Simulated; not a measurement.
## The self-interstitial Br_i (4-fold void) in BaBr2 (Pnma) at charge +1

How does the lattice of BaBr2 (Pnma) respond to Br_i (4-fold void) at charge +1, and which states lie at the filling edge? The model is a cell of 72 host atoms with 1 Br put in.

Program: an electronic-structure code. Level of theory: plane-wave PAW DFT, PBEsol and r2SCAN; relaxation and single points of a defect supercell at fixed charge in a uniform background. Results are calculated unless marked as measured.

### 1. Starting point

The cell holds 73 atoms: 24 Ba and 49 Br. Cell: a = 16.302 Å, b = 14.718 Å, c = 9.828 Å, α = 90.0°, β = 90.0°, γ = 90.0°. It derives from BaBr2 (space group Pnma). Nearest the centre at fractional (0.029, 0.250, 0.128): Br73 at 0.00 Å, Ba38 at 2.49 Å, Br17 at 2.50 Å, Br5 at 2.50 Å, Br9 at 2.50 Å, Ba4 at 2.96 Å, Br42 at 3.01 Å, Br47 at 3.38 Å. The cell carries charge +1.

Screening for the image-charge correction: ε∞ = (3.83, 3.85, 3.88), ε0 = (11.30, 10.17, 11.19), from a response run on this crystal (DFPT, PBEsol) at that run's own cell.

The cell's shortest repeat is 9.8 Å.

### 2. Relaxation, PBEsol

Random displacements of about 0.05 Å break the site symmetry at the start, so that the relaxation can reach a distorted minimum if there is one. Forces are taken at one point at (¼, ¼, ¼). The cell holds 1 electron fewer than the neutral one, with a uniform background that keeps it neutral on the whole.

Contents of qp1.relax/input.yaml:

```yaml
crystal:
  lattice:
    - [16.3017604, 0.0, 0.0]
    - [0.0, 14.71759611, 0.0]
    - [0.0, 0.0, 9.8277446]
  atoms:
    - { symbol: Ba, position: [0.12374209, 0.08333333, 0.88239027] }
    - { symbol: Ba, position: [0.37625791, 0.25, 0.11760973] }
    - { symbol: Ba, position: [0.37374209, 0.08333333, 0.61760973] }
    - { symbol: Ba, position: [0.12625791, 0.25, 0.38239027] }
    - { symbol: Br, position: [0.01393874, 0.08333333, 0.16917777] }
    - { symbol: Br, position: [0.48606126, 0.25, 0.83082223] }
    - { symbol: Br, position: [0.26393874, 0.08333333, 0.33082223] }
    - { symbol: Br, position: [0.23606126, 0.25, 0.66917777] }
    - { symbol: Br, position: [0.17851217, 0.25, 0.07022943] }
    - { symbol: Br, position: [0.32148783, 0.08333333, 0.92977057] }
    - { symbol: Br, position: [0.42851217, 0.25, 0.42977057] }
    - { symbol: Br, position: [0.07148783, 0.08333333, 0.57022943] }
    - { symbol: Ba, position: [0.12374209, 0.41666667, 0.88239027] }
    - { symbol: Ba, position: [0.37625791, 0.58333333, 0.11760973] }
    - { symbol: Ba, position: [0.37374209, 0.41666667, 0.61760973] }
    - { symbol: Ba, position: [0.12625791, 0.58333333, 0.38239027] }
    - { symbol: Br, position: [0.01393874, 0.41666667, 0.16917777] }
    - { symbol: Br, position: [0.48606126, 0.58333333, 0.83082223] }
    - { symbol: Br, position: [0.26393874, 0.41666667, 0.33082223] }
    - { symbol: Br, position: [0.23606126, 0.58333333, 0.66917777] }
    - { symbol: Br, position: [0.17851217, 0.58333333, 0.07022943] }
    - { symbol: Br, position: [0.32148783, 0.41666667, 0.92977057] }
    - { symbol: Br, position: [0.42851217, 0.58333333, 0.42977057] }
    - { symbol: Br, position: [0.07148783, 0.41666667, 0.57022943] }
    - { symbol: Ba, position: [0.12374209, 0.75, 0.88239027] }
    - { symbol: Ba, position: [0.37625791, 0.91666667, 0.11760973] }
    - { symbol: Ba, position: [0.37374209, 0.75, 0.61760973] }
    - { symbol: Ba, position: [0.12625791, 0.91666667, 0.38239027] }
    - { symbol: Br, position: [0.01393874, 0.75, 0.16917777] }
    - { symbol: Br, position: [0.48606126, 0.91666667, 0.83082223] }
    - { symbol: Br, position: [0.26393874, 0.75, 0.33082223] }
    - { symbol: Br, position: [0.23606126, 0.91666667, 0.66917777] }
    - { symbol: Br, position: [0.17851217, 0.91666667, 0.07022943] }
    - { symbol: Br, position: [0.32148783, 0.75, 0.92977057] }
    - { symbol: Br, position: [0.42851217, 0.91666667, 0.42977057] }
    - { symbol: Br, position: [0.07148783, 0.75, 0.57022943] }
    - { symbol: Ba, position: [0.62374209, 0.08333333, 0.88239027] }
    - { symbol: Ba, position: [0.87625791, 0.25, 0.11760973] }
    - { symbol: Ba, position: [0.87374209, 0.08333333, 0.61760973] }
    - { symbol: Ba, position: [0.62625791, 0.25, 0.38239027] }
    - { symbol: Br, position: [0.51393874, 0.08333333, 0.16917777] }
    - { symbol: Br, position: [0.98606126, 0.25, 0.83082223] }
    - { symbol: Br, position: [0.76393874, 0.08333333, 0.33082223] }
    - { symbol: Br, position: [0.73606126, 0.25, 0.66917777] }
    - { symbol: Br, position: [0.67851217, 0.25, 0.07022943] }
    - { symbol: Br, position: [0.82148783, 0.08333333, 0.92977057] }
    - { symbol: Br, position: [0.92851217, 0.25, 0.42977057] }
    - { symbol: Br, position: [0.57148783, 0.08333333, 0.57022943] }
    - { symbol: Ba, position: [0.62374209, 0.41666667, 0.88239027] }
    - { symbol: Ba, position: [0.87625791, 0.58333333, 0.11760973] }
    - { symbol: Ba, position: [0.87374209, 0.41666667, 0.61760973] }
    - { symbol: Ba, position: [0.62625791, 0.58333333, 0.38239027] }
    - { symbol: Br, position: [0.51393874, 0.41666667, 0.16917777] }
    - { symbol: Br, position: [0.98606126, 0.58333333, 0.83082223] }
    - { symbol: Br, position: [0.76393874, 0.41666667, 0.33082223] }
    - { symbol: Br, position: [0.73606126, 0.58333333, 0.66917777] }
    - { symbol: Br, position: [0.67851217, 0.58333333, 0.07022943] }
    - { symbol: Br, position: [0.82148783, 0.41666667, 0.92977057] }
    - { symbol: Br, position: [0.92851217, 0.58333333, 0.42977057] }
    - { symbol: Br, position: [0.57148783, 0.41666667, 0.57022943] }
    - { symbol: Ba, position: [0.62374209, 0.75, 0.88239027] }
    - { symbol: Ba, position: [0.87625791, 0.91666667, 0.11760973] }
    - { symbol: Ba, position: [0.87374209, 0.75, 0.61760973] }
    - { symbol: Ba, position: [0.62625791, 0.91666667, 0.38239027] }
    - { symbol: Br, position: [0.51393874, 0.75, 0.16917777] }
    - { symbol: Br, position: [0.98606126, 0.91666667, 0.83082223] }
    - { symbol: Br, position: [0.76393874, 0.75, 0.33082223] }
    - { symbol: Br, position: [0.73606126, 0.91666667, 0.66917777] }
    - { symbol: Br, position: [0.67851217, 0.91666667, 0.07022943] }
    - { symbol: Br, position: [0.82148783, 0.75, 0.92977057] }
    - { symbol: Br, position: [0.92851217, 0.91666667, 0.42977057] }
    - { symbol: Br, position: [0.57148783, 0.75, 0.57022943] }
    - { symbol: Br, position: [0.029095, 0.25, 0.128461] }
  host:
    repeats: [2, 3, 1]
    atoms:
      - { symbol: Ba, position: [0.24748418, 0.25, 0.88239027] }
      - { symbol: Ba, position: [0.75251582, 0.75, 0.11760973] }
      # ... 10 more atoms of the perfect host
total_charge: 1
basis:
  ecutwfc: 420
  xc_grid: 2
hamiltonian:
  xc: pbesol
  pseudopotentials: { kind: paw, paw: { folder: soft_1 }, xc_functional: pbe }
kpoints:
  mp_grid: { grid: [1, 1, 1], shift: [0.25, 0.25, 0.25] }
scf:
  occupations: { method: fixed }
  max_iter: 100
output:
  forces: true
  charged_corrections:
    epsilon: [3.83, 3.85, 3.88]
    static_epsilon: [11.3, 10.17, 11.19]
    defect_position: [0.029095, 0.25, 0.128461]
relax:
  f_tol: 0.02
  max_steps: 80
  random_displacement: { amplitude: 0.05, seed: 4085 }
checkpoint:
  write: "../qp1.relax.run"
  compress: false
  write_wavefunctions: true
  write_every: 100000
```

Launch:

```console
$ dft run input.yaml --threads 4 --pin off --max-ram 15073MiB --backend cpu --events-out ev --progress --plain --runs-dir out
```

Numbers of over 12 decimals in the logs are rounded to 6 here.

The program printed:

```text
[... repeated set-up lines and file paths are left out, and long positions are rounded to six places ...]
Engine: dft, aarch64-unknown-linux-gnu
Pseudopotentials: kind: paw
Pseudopotential: Ba, paw, valence charge 10, recommended cutoff 420 eV (normal), soft_1/Ba.paw
Pseudopotential: Br, paw, valence charge 7, recommended cutoff 420 eV (normal), soft_1/Br.paw
Functional definition: PBEsol
  exchange = pbesol_x
  correlation = pbesol_c
Crystal: 73 atoms, lattice volume = 2357.899 Å³
Basis set: ecut = 420 eV, 46151 PW (Γ), exchange–correlation on 240×200×144 points (8 copies of the dense FFT grid, shifted against one another)
Bands: 364, of which v1, the nominal top of the filled ones, is band 291 counted from 1 (290 counted from 0)
Symmetry: 1 space group operations
k-points: 1
Non-local potential: Ba, projectors of the file, l = 0: 3, l = 1: 2, l = 2: 2, l = 3: 2
Non-local potential: Br, projectors of the file, l = 0: 2, l = 1: 2, l = 2: 2
PAW form: soft (Blöchl's): semilocal exchange-correlation on the pseudo side does not see the compensation charge
PAW frozen core: Ba, regenerated for the run's functional, and the local potential with it (the file was generated under x = pbe(κ = 0.804, μ = 0.219515), c = pbe(β = 0.066725))
PAW frozen core: Br, regenerated for the run's functional, and the local potential with it (the file was generated under x = pbe(κ = 0.804, μ = 0.219515), c = pbe(β = 0.066725))
PAW one-centre angular grid: Ba, 194 points (default); XC on 64 Gauss nodes
PAW one-centre angular grid: Br, 110 points (default); XC on 64 Gauss nodes
Initial density: superposition of atomic densities (chi_scale 0.1, normalization cell, long waves kept (reshape's long-wave potential 0.23 eV rms))
Initial wavefunctions: pseudopotential atomic-orbital guess
Functional: x = pbesol(κ = 0.804, μ = 0.123457), c = pbesol(β = 0.046)
SCF iter   1: F=—  HF=-274990.864240 eV  |F-HF|=—  |Δ(HF+E_count)|=         —  Δρ=3.67e-2  dr2=9.62e1  ethr=3.10e-3  ⟨swp⟩=6.0  Hψ=1217  notcnv=0  defer=70
preconditioner: auto → Resta (q_TF=auto, 2.161 Å⁻¹)  ε∞=3.5  [insulator: Δε(μ)=1.141 eV  Ē_g=11.157 eV  n_scr=410 (ndim 8)  ℏωp=17.7 eV  f_vac=0.000  ε∞_Penn≈3.5]
SCF iter   2: F=—  HF=-274961.570791 eV  |F-HF|=—  |Δ(HF+E_count)|=    2.93e1  Δρ=1.41e-2  dr2=1.41e1  ethr=3.10e-3  ⟨swp⟩=4.0  Hψ=672  notcnv=0  defer=69
SCF iter   3: F=—  HF=-274956.026851 eV  |F-HF|=—  |Δ(HF+E_count)|=    5.54e0  Δρ=4.94e-3  dr2=1.28e0  ethr=2.42e-3  ⟨swp⟩=4.0  Hψ=616  notcnv=0  defer=71
SCF iter   4: F=—  HF=-274955.710091 eV  |F-HF|=—  |Δ(HF+E_count)|=   3.17e-1  Δρ=1.32e-3  dr2=8.51e-2  ethr=2.20e-4  ⟨swp⟩=6.0  Hψ=665  notcnv=0  defer=71
SCF iter   5: F=—  HF=-274955.716597 eV  |F-HF|=—  |Δ(HF+E_count)|=   6.51e-3  Δρ=4.61e-4  dr2=7.87e-3  ethr=1.46e-5  ⟨swp⟩=4.0  Hψ=568  notcnv=0  defer=71
SCF iter   6: F=—  HF=-274955.719303 eV  |F-HF|=—  |Δ(HF+E_count)|=   2.71e-3  Δρ=2.22e-4  dr2=1.33e-3  ethr=1.35e-6  ⟨swp⟩=2.0  Hψ=657  notcnv=0  defer=71
SCF iter   7: F=—  HF=-274955.720078 eV  |F-HF|=—  |Δ(HF+E_count)|=   7.75e-4  Δρ=4.73e-4  dr2=4.06e-3  ethr=2.29e-7  ⟨swp⟩=2.0  Hψ=564  notcnv=0  defer=71  recentre
SCF iter   8: F=—  HF=-274955.719724 eV  |F-HF|=—  |Δ(HF+E_count)|=   3.54e-4  Δρ=1.51e-4  dr2=4.33e-4  ethr=2.29e-7  ⟨swp⟩=2.0  Hψ=563  notcnv=0  defer=71
SCF iter   9: F=—  HF=-274955.719785 eV  |F-HF|=—  |Δ(HF+E_count)|=   6.10e-5  Δρ=2.22e-5  dr2=1.55e-5  ethr=7.43e-8  ⟨swp⟩=2.0  Hψ=563  notcnv=0  defer=71
SCF iter  10: F=-274955.719798 eV  HF=-274955.719797 eV  |F-HF|=1.13e-6  |Δ(HF+E_count)|=   1.15e-5  Δρ=6.24e-6  dr2=1.03e-6  ethr=1.72e-9  ⟨swp⟩=4.0  Hψ=1206  notcnv=0
SCF 1 converged in 10 iterations: F = -274955.719798 eV  dr2 = 1.03e-6
  greatest PAW one-centre occupation: 0.956 electrons in one spin orbital (limit 2), on the Ba atom at site 37 (counted from 0), in its partial waves of l = 0
relax step   1: F+E_penalty+E_count = -274955.71979764 eV  Δ(F+E_penalty+E_count) = +0.000e0 eV  max|allowed force component| = 8.342e0 eV/Å  Δτ_max = 0.0000 Å  (10 SCF iters, dr2 threshold 1.00e-5 eV, accepted)
[... the SCF cycles and remarks between the steps are left out from here to the last step ...]
relax step   2: F+E_penalty+E_count = -274957.59170309 eV  Δ(F+E_penalty+E_count) = -1.872e0 eV  max|allowed force component| = 3.139e0 eV/Å  Δτ_max = 0.1949 Å  (5 SCF iters, dr2 threshold 1.00e-4 eV, accepted)
relax step   3: F+E_penalty+E_count = -274958.78418548 eV  Δ(F+E_penalty+E_count) = -1.192e0 eV  max|allowed force component| = 1.930e0 eV/Å  Δτ_max = 0.2000 Å  (5 SCF iters, dr2 threshold 1.00e-4 eV, accepted)
relax step   4: F+E_penalty+E_count = -274959.45875026 eV  Δ(F+E_penalty+E_count) = -6.746e-1 eV  max|allowed force component| = 5.743e-1 eV/Å  Δτ_max = 0.1967 Å  (5 SCF iters, dr2 threshold 1.00e-4 eV, accepted)
relax step   5: F+E_penalty+E_count = -274959.72102737 eV  Δ(F+E_penalty+E_count) = -2.623e-1 eV  max|allowed force component| = 3.265e-1 eV/Å  Δτ_max = 0.2000 Å  (6 SCF iters, dr2 threshold 2.92e-5 eV, accepted)
relax step   6: F+E_penalty+E_count = -274959.83218184 eV  Δ(F+E_penalty+E_count) = -1.112e-1 eV  max|allowed force component| = 1.611e-1 eV/Å  Δτ_max = 0.2000 Å  (6 SCF iters, dr2 threshold 9.43e-6 eV, accepted)
relax step   7: F+E_penalty+E_count = -274959.86723980 eV  Δ(F+E_penalty+E_count) = -3.506e-2 eV  max|allowed force component| = 1.414e-1 eV/Å  Δτ_max = 0.2000 Å  (6 SCF iters, dr2 threshold 6.31e-6 eV, accepted)
relax step   8: F+E_penalty+E_count = -274959.84431668 eV  Δ(F+E_penalty+E_count) = +2.292e-2 eV  max|allowed force component| = 3.800e-1 eV/Å  Δτ_max = 0.2000 Å  (6 SCF iters, dr2 threshold 4.87e-6 eV, rejected (line search))
relax step   9: F+E_penalty+E_count = -274959.89087046 eV  Δ(F+E_penalty+E_count) = -2.363e-2 eV  max|allowed force component| = 7.548e-2 eV/Å  Δτ_max = 0.0979 Å  (8 SCF iters, accepted)
relax step  10: F+E_penalty+E_count = -274959.89281037 eV  Δ(F+E_penalty+E_count) = -1.940e-3 eV  max|allowed force component| = 7.950e-2 eV/Å  Δτ_max = 0.0313 Å  (5 SCF iters, dr2 threshold 1.62e-6 eV, accepted)
relax step  11: F+E_penalty+E_count = -274959.89088987 eV  Δ(F+E_penalty+E_count) = +1.921e-3 eV  max|allowed force component| = 1.541e-1 eV/Å  Δτ_max = 0.1500 Å  (7 SCF iters, dr2 threshold 1.80e-6 eV, rejected (line search))
relax step  12: F+E_penalty+E_count = -274959.89681961 eV  Δ(F+E_penalty+E_count) = -4.009e-3 eV  max|allowed force component| = 1.798e-2 eV/Å  Δτ_max = 0.0731 Å  (7 SCF iters, accepted)
[...]
relax step  18: F+E_penalty+E_count = -274959.91209167 eV  Δ(F+E_penalty+E_count) = -9.461e-3 eV  max|allowed force component| = 1.472e-1 eV/Å  Δτ_max = 0.1594 Å  (7 SCF iters, dr2 threshold 2.68e-6 eV, accepted)
relax step  19: F+E_penalty+E_count = -274959.94030981 eV  Δ(F+E_penalty+E_count) = -2.822e-2 eV  max|allowed force component| = 2.823e-1 eV/Å  Δτ_max = 0.1943 Å  (6 SCF iters, dr2 threshold 2.17e-5 eV, accepted)
relax step  20: F+E_penalty+E_count = -274959.96559005 eV  Δ(F+E_penalty+E_count) = -2.528e-2 eV  max|allowed force component| = 2.063e-1 eV/Å  Δτ_max = 0.1209 Å  (5 SCF iters, dr2 threshold 7.97e-5 eV, accepted)
relax step  21: F+E_penalty+E_count = -274960.04098654 eV  Δ(F+E_penalty+E_count) = -7.540e-2 eV  max|allowed force component| = 3.444e-1 eV/Å  Δτ_max = 0.2000 Å  (6 SCF iters, dr2 threshold 2.27e-5 eV, accepted)
relax step  22: F+E_penalty+E_count = -274960.13229815 eV  Δ(F+E_penalty+E_count) = -9.131e-2 eV  max|allowed force component| = 1.968e-1 eV/Å  Δτ_max = 0.1945 Å  (5 SCF iters, dr2 threshold 6.33e-5 eV, accepted)
relax step  23: F+E_penalty+E_count = -274960.21645962 eV  Δ(F+E_penalty+E_count) = -8.416e-2 eV  max|allowed force component| = 2.071e-1 eV/Å  Δτ_max = 0.1950 Å  (5 SCF iters, dr2 threshold 1.26e-5 eV, accepted)
relax step  24: F+E_penalty+E_count = -274960.29467062 eV  Δ(F+E_penalty+E_count) = -7.821e-2 eV  max|allowed force component| = 1.416e-1 eV/Å  Δτ_max = 0.1944 Å  (5 SCF iters, dr2 threshold 1.40e-5 eV, accepted)
relax step  25: F+E_penalty+E_count = -274960.35602645 eV  Δ(F+E_penalty+E_count) = -6.136e-2 eV  max|allowed force component| = 2.530e-1 eV/Å  Δτ_max = 0.2000 Å  (6 SCF iters, dr2 threshold 9.37e-6 eV, accepted)
relax step  26: F+E_penalty+E_count = -274960.44618319 eV  Δ(F+E_penalty+E_count) = -9.016e-2 eV  max|allowed force component| = 5.128e-2 eV/Å  Δτ_max = 0.2000 Å  (6 SCF iters, dr2 threshold 2.99e-5 eV, accepted)
relax step  27: F+E_penalty+E_count = -274960.46524051 eV  Δ(F+E_penalty+E_count) = -1.906e-2 eV  max|allowed force component| = 4.205e-2 eV/Å  Δτ_max = 0.1370 Å  (8 SCF iters, accepted)
relax step  28: F+E_penalty+E_count = -274960.46019607 eV  Δ(F+E_penalty+E_count) = +5.044e-3 eV  max|allowed force component| = 7.851e-2 eV/Å  Δτ_max = 0.0500 Å  (7 SCF iters, rejected (line search))
relax step  29: F+E_penalty+E_count = -274960.46591752 eV  Δ(F+E_penalty+E_count) = -6.770e-4 eV  max|allowed force component| = 7.367e-2 eV/Å  Δτ_max = 0.0250 Å  (7 SCF iters, accepted)
relax step  30: F+E_penalty+E_count = -274960.46800074 eV  Δ(F+E_penalty+E_count) = -2.083e-3 eV  max|allowed force component| = 2.166e-2 eV/Å  Δτ_max = 0.0204 Å  (5 SCF iters, dr2 threshold 3.65e-6 eV, accepted)
SCF iter   1: F=—  HF=-274960.469676 eV  |F-HF|=—  |Δ(HF+E_count)|=         —  Δρ=1.73e-4  dr2=1.58e-3  ethr=3.13e-6  ⟨swp⟩=5.0  Hψ=766  notcnv=0  defer=71
SCF iter   2: F=—  HF=-274960.469257 eV  |F-HF|=—  |Δ(HF+E_count)|=   4.20e-4  Δρ=7.84e-5  dr2=2.49e-4  ethr=2.71e-7  ⟨swp⟩=3.0  Hψ=655  notcnv=0  defer=71
SCF iter   3: F=—  HF=-274960.469200 eV  |F-HF|=—  |Δ(HF+E_count)|=   5.63e-5  Δρ=1.71e-5  dr2=9.06e-6  ethr=4.27e-8  ⟨swp⟩=2.0  Hψ=563  notcnv=0  defer=65
SCF iter   4: F=—  HF=-274960.468417 eV  |F-HF|=—  |Δ(HF+E_count)|=   7.83e-4  Δρ=7.74e-6  dr2=3.35e-6  ethr=1.56e-9  ⟨swp⟩=2.0  Hψ=566  notcnv=0  defer=65
SCF iter   5: F=-274960.468417 eV  HF=-274960.468417 eV  |F-HF|=4.19e-8  |Δ(HF+E_count)|=   3.79e-7  Δρ=1.85e-6  dr2=8.68e-8  ethr=1.72e-11  ⟨swp⟩=3.0  Hψ=1376  notcnv=0
SCF 31 converged in 5 iterations: F = -274960.468417 eV  dr2 = 8.68e-8
relax step  31: F+E_penalty+E_count = -274960.46841675 eV  Δ(F+E_penalty+E_count) = -4.160e-4 eV  max|allowed force component| = 1.808e-2 eV/Å  Δτ_max = 0.0100 Å  (5 SCF iters, accepted)
NSCF: frozen V_eff on 1 k-points
the band table was solved once a step of the walk had ended and its energy, with any forces and stress, was formed, with the checks that follow a solve (1698 applications of the Hamiltonian). They found nothing against the state; [...]
SCF converged after 5 iterations
Free energy (F): -274960.468417 eV
Harris-Foulkes:  -274960.468417 eV  (|F-HF|=4.19e-8)
Internal energy: -274960.468417 eV  (E = F + TS)
E sigma→0 (E₀):  -274960.468417 eV
Fermi energy:    4.510355 eV
--- Per-component energies (eV) ---
  E_band       = -1790.259501
  E_kinetic    = 10299.785885
  E_local      = -15904.884315  (includes V_loc(G=0)·N_el)
  E_nonlocal   = 4806.694089
  E_hartree    = 4375.823738
  E_xc         = -14292.840753
  E_vxc        = -8452.321539  (∫ρ·V_xc dr)
  E_paw        = -233823.307963  (= ΣΔE_a)
  E_vpaw       = -1291.180416  (= ΣTr[D̂ρ^β])
  E_aug_tail   = -0.000119  (compensation charges beyond the density's cutoff)
  E_ewald      = -30429.894754
  E_core_change = 8.155775  (= ΣΔE_core)
  E_smearing   = -0.000000  (= −TS)
  E_closure    = 0.000000  (closes the sum)
  E_deformation_potential = 12.892832  (in the stress; not in F)
  Σ components = -274960.468417   (vs F -274960.468417, Δ=0.00e0)
--- Forces (eV/Å), atoms counted from 1 ---
  atom   1  Ba    -0.00062598    -0.00412021    -0.00408512
  atom   2  Ba     0.00274049    -0.00127297     0.00436434
  [... 1 atom left out ...]
  atom   4  Ba     0.00434629    -0.00627503     0.00122391
  atom   5  Br     0.00031556    -0.00039158     0.00050739
  [... 3 atoms left out ...]
  atom   9  Br    -0.00115846     0.00213879     0.00075219
  [... 3 atoms left out ...]
  atom  13  Ba     0.00188699    -0.00208272    -0.00442199
  [... 3 atoms left out ...]
  atom  17  Br     0.00875262     0.01807768    -0.00260101
  [... 20 atoms left out ...]
  atom  38  Ba    -0.01096579    -0.01346219    -0.00757630
  [... 3 atoms left out ...]
  atom  42  Br     0.00210135     0.00330592    -0.00050304
  [... 4 atoms left out ...]
  atom  47  Br    -0.00555428    -0.00435320     0.00645124
  [... 25 atoms left out ...]
  atom  73  Br    -0.01212513    -0.01472094     0.00303824
  max |Σ_I F_I| component: 8.80e-5 eV/Å
--- Charged-cell corrections in eV (Makov–Payne, q = +1.000 e, ε = [11.300, 10.170, 11.190]) ---
  F (periodic)     = -274960.468417  (uncorrected; the corrections below are reported, never added to it)
  E_corr1          = +0.129726  (monopole, q²α_M/2ε̄L, of the cell on which ε is isotropic)
  F Makov-Payne    = -274960.338691  (F + E_corr1; no measured alignment; for a localised charge, not one spread in a band: unchecked)
  no potential alignment in this run, which stands beside a crystal: run the host's input off dft write-host-input, and read the two finished runs by dft place-levels (neither reads a slab, a wire or a sheet, whose cell leaves a vacuum)
--- Band table (eV) ---
  k-point 0: bands = ["-21.2245", "-21.1791", "-21.1763", "-21.1708", [... 356 left out ...] "10.8497", "10.8657", "10.9001", "10.9218"]
--- Relaxed structure (31 steps of the walk, 28 accepted, 0 SCFs on fresh bases) ---
  F+E_penalty+E_count = -274960.46841675 eV   max|allowed force component| = 1.808e-2 eV/Å
  atoms:
    - { symbol: Ba, position: [0.121423, 0.086719, 0.887146] }
    - { symbol: Ba, position: [0.376022, 0.248796, 0.118087] }
    [... 1 atom left out ...]
    - { symbol: Ba, position: [0.129701, 0.241064, 0.385820] }
    - { symbol: Br, position: [0.010971, 0.081393, 0.170774] }
    [... 3 atoms left out ...]
    - { symbol: Br, position: [0.174786, 0.257736, 0.070892] }
    [... 3 atoms left out ...]
    - { symbol: Ba, position: [0.138843, 0.413995, 0.848022] }
    [... 3 atoms left out ...]
    - { symbol: Br, position: [0.063704, 0.481622, 0.135979] }
    [... 20 atoms left out ...]
    - { symbol: Ba, position: [0.860775, 0.228462, 0.108566] }
    [... 3 atoms left out ...]
    - { symbol: Br, position: [0.986234, 0.253875, 0.834827] }
    [... 4 atoms left out ...]
    - { symbol: Br, position: [0.918430, 0.238931, 0.434019] }
    [... 25 atoms left out ...]
    - { symbol: Br, position: [-0.020596, 0.368890, 0.251150] }
```

Elapsed: 19 min, on 4 threads of Arm Neoverse V1, shared host; peak memory 4.4 GiB.

(Part 1 of 2 ends here.)

[Logs are printed without paths, hosts, clocks, repeated set-up lines and the standing remarks that a program may print on its own settings, such as how far it seeks lower states.]

[Hosts, paths, dates, database ids (printed as entryN), source tags and the programs' standing remarks are cut or masked in the printed files.]

[A defect's name tells the site on which it was built; relaxed atoms can leave that site.]

[For some hosts the program warned that the k-mesh of the response run may be too coarse for force constants and the static dielectric constant; such warnings are not shown here.]
